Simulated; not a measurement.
# LiMnO2: which magnetic order is lowest

Does LiMnO2 prefer parallel or opposed moments?

Program: an electronic-structure code. Level of theory: PBEsol with U = 2.4 eV on Mn d; plane-wave spin-polarised DFT, collinear, default PAW files, self-consistent single point. Results are calculated unless marked as measured.

### Step 1. The starting structure

The structure is trigonal, space group R-3m (No. 166). The conventional cell has a = 3.022 Å, b = 3.022 Å, c = 14.650 Å, α = 90.00°, β = 90.00°, γ = 120.00°. Nearest to Li lie 6 O at 2.20 Å. Nearest to Mn lie 6 O at 2.07 Å. Nearest to O lie 3 Mn at 2.07 Å and 3 Li at 2.20 Å. Farther neighbours and most contacts between anions are not listed.

### Step 2. Run 1 (ferro +)

A self-consistent run from these starting moments shows which magnetic state they lead to.

All moments start parallel, the simplest order.

input.yaml reads:

```yaml
crystal:
  lattice:
    - [1.5111172702, 0.8724439627, 4.8833847127]
    - [-1.5111172702, 0.8724439627, 4.8833847127]
    - [0.0, -1.7448879254, 4.8833847127]
  atoms:
    - { symbol: Li, position: [0.5, 0.5, 0.5] }
    - { symbol: Mn, position: [0.0, 0.0, 0.0], spin: 4.5 }
    - { symbol: O, position: [0.25758, 0.25758, 0.25758] }
    - { symbol: O, position: [0.74242, 0.74242, 0.74242] }
magnetization:
  spin_polarized: true
kpoints:
  mp_grid: { grid: [10, 10, 10] }
hamiltonian:
  xc: pbesol
  hubbard: { sites: [{ species: Mn, l: d, u_eff: 2.4 }] }
scf:
  occupations: { method: fermi_dirac, width: 0.02 }
checkpoint:
  write: ground.run
  compress: false
  write_wavefunctions: false
  write_every: 100000
```

Command:

```bash
$ dft run input.yaml --threads 2 --pin off --max-ram 5120MiB --backend cpu --events-out ev --progress --plain --runs-dir out
```

Numbers of over 12 decimals in the logs are rounded to 6 here.

Log:

```text
basis.fft_grid_basis auto: the FFT boxes are laid along the combinations [[1, 0, -1], [0, 1, -1], [0, 0, 1]] of the cell's own vectors, 3.022, 3.022 and 5.186 Å long. The dense box has 24×24×36 points. Along the cell's own vectors, as sized, it would have 36×36×36, 2.25 times as many. Of the 12 symmetry operations that the crystal satisfies within crystal.symmetry.tolerance (time reversal apart; of a slab, those that [...]
Li: projections on atomic orbitals take those of the free atom 1s2 2s1, of charge +0.00 (hamiltonian.pseudopotentials.projection_atoms); the dataset's partial waves leave at most 8.9e-11 of an orbital's norm unspanned inside its sphere
Mn: projections on atomic orbitals take those of the free atom [Ne] 3s2 3p6 3d5 4s2, of charge +0.00 (hamiltonian.pseudopotentials.projection_atoms); the dataset's partial waves leave at most 9.0e-7 of an orbital's norm unspanned inside its sphere
O: projections on atomic orbitals take those of the free atom [He] 2s2 2p4, of charge +0.00 (hamiltonian.pseudopotentials.projection_atoms); the dataset's partial waves leave at most 1.9e-8 of an orbital's norm unspanned inside its sphere
Engine: dft, aarch64-unknown-linux-gnu
Pseudopotentials: kind: paw
Pseudopotential: Li, paw, valence charge 3, recommended cutoff 420 eV (normal), Li.paw
Pseudopotential: Mn, paw, valence charge 15, recommended cutoff 420 eV (normal), Mn.paw
Pseudopotential: O, paw, valence charge 6, recommended cutoff 420 eV (normal), O.paw
Functional definition: PBEsol
  exchange = pbesol_x
  correlation = pbesol_c
Crystal: 4 atoms, lattice volume = 38.629 Å³
Basis set: ecut = 420 eV, 731 PW (Γ), FFT grids on a1−a3, a2−a3, a3
Bands: 22, of which v1, the nominal top of the filled ones, is band 15 counted from 1 (14 counted from 0)
Symmetry: 12 space group operations
Space group: R-3m (ITA 166), of the structure as read, at distance tolerance 3.4e-5 Å
Magnetic group: BNS 166.97 (UNI 1327), of the structure as read, at distance tolerance 3.4e-5 Å
k-points: 116 of 1000
Non-local potential: Li, projectors of the file, l = 0: 3, l = 1: 2, l = 2: 1
Non-local potential: Mn, projectors of the file, l = 0: 3, l = 1: 2, l = 2: 3, l = 3: 1
Non-local potential: O, projectors of the file, l = 0: 2, l = 1: 2, l = 2: 1
PAW form: soft (Blöchl's): semilocal exchange-correlation on the pseudo side does not see the compensation charge
PAW frozen core: Mn, regenerated for the run's functional, and the local potential with it (the file was generated under x = pbe(κ = 0.804, μ = 0.219515), c = pbe(β = 0.066725))
PAW frozen core: O, regenerated for the run's functional, and the local potential with it (the file was generated under x = pbe(κ = 0.804, μ = 0.219515), c = pbe(β = 0.066725))
PAW one-centre angular grid: Li, 110 points (default); XC on 64 Gauss nodes
PAW one-centre angular grid: Mn, 590 points (default); XC on 64 Gauss nodes
PAW one-centre angular grid: O, 110 points (default); XC on 64 Gauss nodes
Initial density: superposition of atomic densities (chi_scale 0.1, normalization cell, long waves kept (reshape's long-wave potential 0.13 eV rms))
Starting moments: Σ|m| = 4.5 μB on 1 of 4 sites
Initial wavefunctions: pseudopotential atomic-orbital guess
Functional: x = pbesol(κ = 0.804, μ = 0.123457), c = pbesol(β = 0.046)
SCF iter   1: F=—  HF=-5196.896863 eV  |F-HF|=—  |Δ(HF+E_count)|=         —  Δρ=1.68e-1 (↑1.06e-1 ↓1.68e-1)  dr2=2.82e1  dr2_m=4.74e-1  M=3.650 μB ∫|m|=3.651 μB  β_m=0.30  ethr=3.10e-3  ⟨swp⟩=4.8  Hψ=19520  notcnv=0
preconditioner: auto → Kerker (q_TF=auto, 2.616 Å⁻¹)  [metal: Δε(μ)=0.006 eV  Ē_g=12.878 eV  σ=0.020 eV  W_gap=0.08  n_scr=16 (ndim 8)  ℏωp=26.7 eV  f_vac=0.000  D(μ)=3.80/eV (n_scr^D=48)]
spin=Collinear: Kerker preconditioning applied to the charge; magnetization (m = ρ↑ − ρ↓) channel mixes plain (no charge-response kernel on spin).
SCF iter   2: F=—  HF=-5193.893346 eV  |F-HF|=—  |Δ(HF+E_count)|=    3.00e0  Δρ=2.47e-2 (↑2.44e-2 ↓2.47e-2)  dr2=4.83e-1  dr2_m=8.50e-2  M=4.000 μB ∫|m|=4.188 μB  β_m=1.00  ethr=3.10e-3  ⟨swp⟩=3.1  Hψ=12830  notcnv=0  defer=352
SCF iter   3: F=—  HF=-5194.106019 eV  |F-HF|=—  |Δ(HF+E_count)|=   2.13e-1  Δρ=1.42e-2 (↑1.42e-2 ↓1.22e-2)  dr2=2.60e-1  dr2_m=2.70e-3  M=4.000 μB ∫|m|=4.229 μB  β_m=1.00  ethr=1.61e-3  ⟨swp⟩=2.8  Hψ=8795  notcnv=0  defer=340
SCF iter   4: F=—  HF=-5194.215557 eV  |F-HF|=—  |Δ(HF+E_count)|=   1.10e-1  Δρ=6.42e-3 (↑6.42e-3 ↓5.93e-3)  dr2=4.56e-2  dr2_m=1.22e-4  M=4.000 μB ∫|m|=4.231 μB  β_m=0.30  ethr=8.67e-4  ⟨swp⟩=2.8  Hψ=10397  notcnv=0  defer=337
Mixer restart at iter 4: flushing history
spin-set hold released at iteration 4 (site moments contracting): the magnetisation degrees of freedom join the quasi-Newton model from the next iteration; the mixer history was flushed
SCF iter   5: F=—  HF=-5194.234699 eV  |F-HF|=—  |Δ(HF+E_count)|=   1.91e-2  Δρ=5.17e-3 (↑5.17e-3 ↓3.60e-3)  dr2=2.03e-2  dr2_m=6.18e-4  M=4.000 μB ∫|m|=4.222 μB  β_m=0.58  ethr=1.52e-4  ⟨swp⟩=2.7  Hψ=6994  notcnv=0  defer=337
SCF iter   6: F=—  HF=-5194.262545 eV  |F-HF|=—  |Δ(HF+E_count)|=   2.78e-2  Δρ=2.40e-3 (↑2.18e-3 ↓2.40e-3)  dr2=8.75e-3  dr2_m=3.97e-5  M=4.000 μB ∫|m|=4.213 μB  β_m=0.60  ethr=6.78e-5  ⟨swp⟩=2.6  Hψ=8460  notcnv=0  defer=337
SCF iter   7: F=—  HF=-5194.263664 eV  |F-HF|=—  |Δ(HF+E_count)|=   1.12e-3  Δρ=8.49e-4 (↑7.87e-4 ↓8.49e-4)  dr2=1.68e-3  dr2_m=6.67e-5  M=4.000 μB ∫|m|=4.203 μB  β_m=0.80  ethr=2.92e-5  ⟨swp⟩=2.3  Hψ=7430  notcnv=0  defer=337
SCF iter   8: F=—  HF=-5194.263785 eV  |F-HF|=—  |Δ(HF+E_count)|=   1.21e-4  Δρ=5.19e-4 (↑5.19e-4 ↓3.05e-4)  dr2=5.88e-4  dr2_m=6.66e-6  M=4.000 μB ∫|m|=4.200 μB  β_m=0.84  ethr=5.60e-6  ⟨swp⟩=2.2  Hψ=8097  notcnv=0  defer=337
SCF iter   9: F=—  HF=-5194.263669 eV  |F-HF|=—  |Δ(HF+E_count)|=   1.16e-4  Δρ=1.53e-4 (↑1.53e-4 ↓1.34e-4)  dr2=5.98e-5  dr2_m=4.59e-7  M=4.000 μB ∫|m|=4.199 μB  β_m=0.87  ethr=1.96e-6  ⟨swp⟩=2.3  Hψ=6922  notcnv=0  defer=337
SCF iter  10: F=—  HF=-5194.263661 eV  |F-HF|=—  |Δ(HF+E_count)|=   8.27e-6  Δρ=1.00e-4 (↑5.33e-5 ↓1.00e-4)  dr2=8.56e-6  dr2_m=3.90e-7  M=4.000 μB ∫|m|=4.199 μB  β_m=0.93  ethr=1.99e-7  ⟨swp⟩=2.0  Hψ=6832  notcnv=0  defer=337
SCF iter  11: F=—  HF=-5194.263661 eV  |F-HF|=—  |Δ(HF+E_count)|=   2.71e-7  Δρ=5.19e-5 (↑5.19e-5 ↓2.28e-5)  dr2=2.07e-6  dr2_m=9.66e-8  M=4.000 μB ∫|m|=4.200 μB  β_m=0.97  ethr=2.85e-8  ⟨swp⟩=2.1  Hψ=6604  notcnv=0  defer=337
SCF iter  12: F=—  HF=-5194.263660 eV  |F-HF|=—  |Δ(HF+E_count)|=   7.26e-8  Δρ=1.57e-5 (↑1.57e-5 ↓8.57e-6)  dr2=2.03e-7  dr2_m=5.72e-9  M=4.000 μB ∫|m|=4.200 μB  β_m=0.98  ethr=6.89e-9  ⟨swp⟩=1.0  Hψ=4775  notcnv=0  defer=337
SCF iter  13: F=-5194.263660 eV  HF=-5194.263660 eV  |F-HF|=2.11e-9  |Δ(HF+E_count)|=   9.22e-9  Δρ=1.92e-6 (↑1.92e-6 ↓1.32e-6)  dr2=3.56e-9  dr2_m=1.69e-10  M=4.000 μB ∫|m|=4.200 μB  ethr=3.33e-10  ⟨swp⟩=2.3  Hψ=9569  notcnv=0
SCF 1 converged in 13 iterations: F = -5194.263660 eV  dr2 = 3.56e-9
  greatest PAW one-centre occupation: 1.002 electrons in one spin orbital (limit 2), on the Mn atom at site 1 (counted from 0), in its partial waves of l = 1
SCF converged after 13 iterations
Magnetization: 4.0000 μB (17.0000 up, 13.0000 down)
Absolute magnetization: 4.2050 μB (∫|ρ↑−ρ↓|, with the PAW one-centre terms)
Spin contamination: 0.1385 ħ² per cell (⟨S²⟩ above its minimum at these occupations)
Per-site moments (μB) at R_I (Å): [(0.0066649, 0.905489), (3.562604, 0.853016), (-0.036643, 0.853016), (-0.036643, 0.853016)]
Free energy (F): -5194.263660 eV
Harris-Foulkes:  -5194.263660 eV  (|F-HF|=2.11e-9)
Internal energy: -5194.261802 eV  (E = F + TS)
E sigma→0 (E₀):  -5194.262731 eV
Entropy (-TS):   -0.001859 eV (-0.465 meV/atom)
Fermi energy:    9.159000 eV
--- Per-component energies (eV) ---
  E_band       = -399.785314
  E_kinetic    = 666.781571
  E_local      = -3260.254113  (includes V_loc(G=0)·N_el)
  E_nonlocal   = 311.699419
  E_hartree    = 1305.082495
  E_xc         = -267.286707
  E_vxc        = -343.328621  (∫ρ·V_xc dr)
  E_hubbard    = 1.013364  (on-site DFT+U / exact-exchange correction)
  E_vhub       = -4.134338  (the Hubbard potential's part of the band-sum identity)
  E_paw        = -1595.416618  (= ΣΔE_a)
  E_vpaw       = -380.721152  (= ΣTr[D̂ρ^β])
  E_aug_tail   = 0.004735  (compensation charges beyond the density's cutoff)
  E_ewald      = -2356.126174
  E_core_change = 0.240226  (= ΣΔE_core)
  E_smearing   = -0.001859  (= −TS)
  E_closure    = -0.000000  (closes the sum)
  Σ components = -5194.263660   (vs F -5194.263660, Δ=0.00e0)
Occupation matrices written to <dir>
```

Wall time 6.5 s (2 threads of Arm Neoverse V2, shared host); peak memory 0.45 GiB.

Site moment by atom:

| atom | site moment (μB) |
| --- | --- |
| Li1 | 0.01 |
| Mn2 | 3.56 |
| O3 | -0.04 |
| O4 | -0.04 |

The run ends ferromagnetic, with moments up to 3.56 μB.

### Step 3. Order 2, typed as antiferro q=(0,1/2,1/2) +−

Wavevectors q are in fractions of the reciprocal vectors of the first cell as typed.

Opposed moments come next; the k mesh has the same density, so that energies compare.

The shells start from the occupation matrices of the lowest run so far, in the hope that the orders share one orbital state.

This order needs a doubled cell of 8 atoms.

input.yaml reads:

```yaml
crystal:
  lattice:
    - [1.5111172702, 0.8724439627, 4.8833847127]
    - [-3.0222345404, 1.7448879254, 9.7667694254]
    - [-1.5111172702, -0.8724439627, 9.7667694254]
  atoms:
    - { symbol: Li, position: [0.5, 0.0, 0.5] }
    - { symbol: Li, position: [0.5, 0.5, 0.5] }
    - { symbol: Mn, position: [0.0, 0.0, 0.0], spin: 4.5 }
    - { symbol: Mn, position: [0.0, 0.5, 0.0], spin: -4.5 }
    - { symbol: O, position: [0.25758, 0.0, 0.25758] }
    - { symbol: O, position: [0.25758, 0.5, 0.25758] }
    - { symbol: O, position: [0.74242, 0.0, 0.74242] }
    - { symbol: O, position: [0.74242, 0.5, 0.74242] }
magnetization:
  spin_polarized: true
kpoints:
  mp_grid: { grid: [10, 5, 10] }
hamiltonian:
  xc: pbesol
  hubbard:
    occupation_matrices:
      a1_more:
        matrix:
          - [0.9972, 0.0, 0.0, 0.0, 0.0]
          - [0.0, 0.8584, 0.0, 0.0, 0.1015]
          - [0.0, 0.0, 0.8584, 0.1015, 0.0]
          - [0.0, 0.0, 0.1015, 0.9204, 0.0]
          - [0.0, 0.1015, 0.0, 0.0, 0.9204]
      a1_less:
        matrix:
          - [0.0638, 0.0, 0.0, 0.0, 0.0]
          - [0.0, 0.1413, 0.0, 0.0, -0.0617]
          - [0.0, 0.0, 0.1413, -0.0617, 0.0]
          - [0.0, 0.0, -0.0617, 0.1165, 0.0]
          - [0.0, -0.0617, 0.0, 0.0, 0.1165]
    sites:
      - { site: 2, l: d, u_eff: 2.4, starting_ns: [{ spin: up, occupation_matrix: a1_more }, { spin: down, occupation_matrix: a1_less }] }
      - { site: 3, l: d, u_eff: 2.4, starting_ns: [{ spin: up, occupation_matrix: a1_less }, { spin: down, occupation_matrix: a1_more }] }
scf:
  occupations: { method: fermi_dirac, width: 0.02 }
  lower_state_search: "off"
checkpoint:
  write: ground.run
  compress: false
  write_wavefunctions: false
  write_every: 100000
```

Log:

```text
[...]
Crystal: 8 atoms, lattice volume = 77.257 Å³
Basis set: ecut = 420 eV, 1495 PW (Γ), FFT grids on a1, a2−a3, −2a1+a3
Bands: 43, of which v1, the nominal top of the filled ones, is band 30 counted from 1 (29 counted from 0)
Symmetry: 4 space group operations
[...]
k-points: 156 of 500
[...]
Starting moments: Σ|m| = 9 μB on 2 of 8 sites
Starting magnetic order: antiferromagnet; a translation exchanges its spin sublattices: spin-degenerate at every k-point
[...]
SCF iter   1: F=—  HF=-10394.533033 eV  |F-HF|=—  |Δ(HF+E_count)|=         —  Δρ=1.56e-1 (↑1.56e-1 ↓1.56e-1)  dr2=6.79e1  dr2_m=1.96e0  M=0.000 μB ∫|m|=6.854 μB  β_m=0.30  ethr=3.10e-3  ⟨swp⟩=5.8  Hψ=23857  notcnv=0  defer=42
[...]
SCF iter  15: F=-10388.526797 eV  HF=-10388.526797 eV  |F-HF|=4.55e-11  |Δ(HF+E_count)|=   1.60e-9  Δρ=6.16e-7 (↑6.16e-7 ↓6.16e-7)  dr2=6.39e-10  dr2_m=5.18e-11  M=0.000 μB ∫|m|=8.302 μB  ethr=1.62e-10  ⟨swp⟩=2.0  Hψ=17094  notcnv=0
SCF 1 converged in 15 iterations: F = -10388.526797 eV  dr2 = 6.39e-10
[...]
SCF converged after 15 iterations
an eigenvalue changed by more than its tolerance at an iteration that met the thresholds in force, so the SCF went on 1 time: the last check found none over its tolerance
Magnetization: 0.0000 μB (30.0000 up, 30.0000 down)
Absolute magnetization: 8.3177 μB (∫|ρ↑−ρ↓|, with the PAW one-centre terms)
[...]
Per-site moments (μB) at R_I (Å): [(0.00374976, 0.905489), (-0.00374976, 0.905489), (3.486964, 0.853016), (-3.486964, 0.853016), (-0.054555, 0.853016), (0.054555, 0.853016), (-0.054555, 0.853016), (0.054555, 0.853016)]
Free energy (F): -10388.526797 eV
[...]
Internal energy: -10388.521583 eV  (E = F + TS)
E sigma→0 (E₀):  -10388.524190 eV
Entropy (-TS):   -0.005214 eV (-0.652 meV/atom)
Fermi energy:    9.153128 eV
[...]
--- Specified on-site occupations, and those of the state reported ---
  electrons in the specified blocks: 10.2684 specified, 10.2833 found
  site 3 (l=d) ↓: largest change of an orbital's occupation 0.1580; electrons 4.5548 specified, 4.5149 found; spectral distance 0.1982
  site 2 (l=d) ↑: largest change of an orbital's occupation 0.1580; electrons 4.5548 specified, 4.5149 found; spectral distance 0.1982
[...]
Occupation matrices written to <dir>
```

Run time: 24 s. Hardware: 2 threads; peak memory 0.95 GiB.

Site moment by atom:

| atom | site moment (μB) |
| --- | --- |
| Li1 | 0.00 |
| Li2 | 0.00 |
| Mn3 | 3.49 |
| Mn4 | -3.49 |
| O5 | -0.05 |
| O6 | 0.05 |
| O7 | -0.05 |
| O8 | 0.05 |

The program warns that the typed orbital occupations were not kept in this run.

The run ends antiferromagnetic, with moments up to 3.49 μB, 0.0655 meV an atom above the first run in free energy.

### Step 4. Start 3: antiferro q=(1/2,1/2,1/2) +−

A self-consistent run from these starting moments shows which magnetic state they lead to.

To compare like with like, the orbital state of the lowest run so far is carried over.

This order needs a doubled cell of 8 atoms.

This run holds the same structure in another cell (a 5.186 → 10.372 Å, b 10.372 → 9.921 Å, α 16.9 → 17.5°, β 29.8 → 16.9°, γ 33.9 → 16.9°).

input.yaml, the sections that differ from step 3:

```yaml
crystal:
  lattice:
    - [3.0222345404, 1.7448879254, 9.7667694254]
    - [0.0, 1.7448879254, 9.7667694254]
    - [1.5111172702, -0.8724439627, 9.7667694254]
  atoms:
    - { symbol: Li, position: [0.75, 0.5, 0.5] }
    - { symbol: Li, position: [0.25, 0.5, 0.5] }
    - { symbol: Mn, position: [0.0, 0.0, 0.0], spin: 4.5 }
    - { symbol: Mn, position: [0.5, 0.0, 0.0], spin: -4.5 }
    - { symbol: O, position: [0.87121, 0.25758, 0.25758] }
    - { symbol: O, position: [0.37121, 0.25758, 0.25758] }
    - { symbol: O, position: [0.62879, 0.74242, 0.74242] }
    - { symbol: O, position: [0.12879, 0.74242, 0.74242] }
kpoints:
  mp_grid: { grid: [5, 10, 10] }
# magnetization, hamiltonian, scf, checkpoint: as in step 3
```

Log:

```text
[...]
Crystal: 8 atoms, lattice volume = 77.257 Å³
Basis set: ecut = 420 eV, 1467 PW (Γ), FFT grids on a1−a3, a2−a3, a3
Bands: 43, of which v1, the nominal top of the filled ones, is band 30 counted from 1 (29 counted from 0)
Symmetry: 12 space group operations
[...]
k-points: 58 of 500
[...]
Starting moments: Σ|m| = 9 μB on 2 of 8 sites
[...]
Free energy (F): -10388.461733 eV
[...]
Internal energy: -10388.451177 eV  (E = F + TS)
E sigma→0 (E₀):  -10388.456455 eV
Entropy (-TS):   -0.010556 eV (-1.320 meV/atom)
Fermi energy:    9.112221 eV
[...]
--- Specified on-site occupations, and those of the state reported ---
  electrons in the specified blocks: 10.2684 specified, 10.2658 found
[...]
Occupation matrices written to <dir>
[key lines of the parts left out:]
SCF converged after 13 iterations
Magnetization: 0.0000 μB (30.0000 up, 30.0000 down)
```

Run time: 6.4 s. Hardware: 2 threads; peak memory 0.58 GiB.

[end of part 1 of 2]

[Logs and program files are shortened in this print: banners, set-up blocks, solver, clock and traceback lines can be left out without a mark of their own.]

[Logs are printed without paths, hosts, clocks, repeated set-up lines and the standing remarks that a program may print on its own settings, such as how far it seeks lower states.]

[Hosts, paths, dates, database ids (printed as entryN), source tags and the programs' standing remarks are cut or masked in the printed files.]

[Where a cell is said to come from a database of computed structures, the database is the Materials Project.]
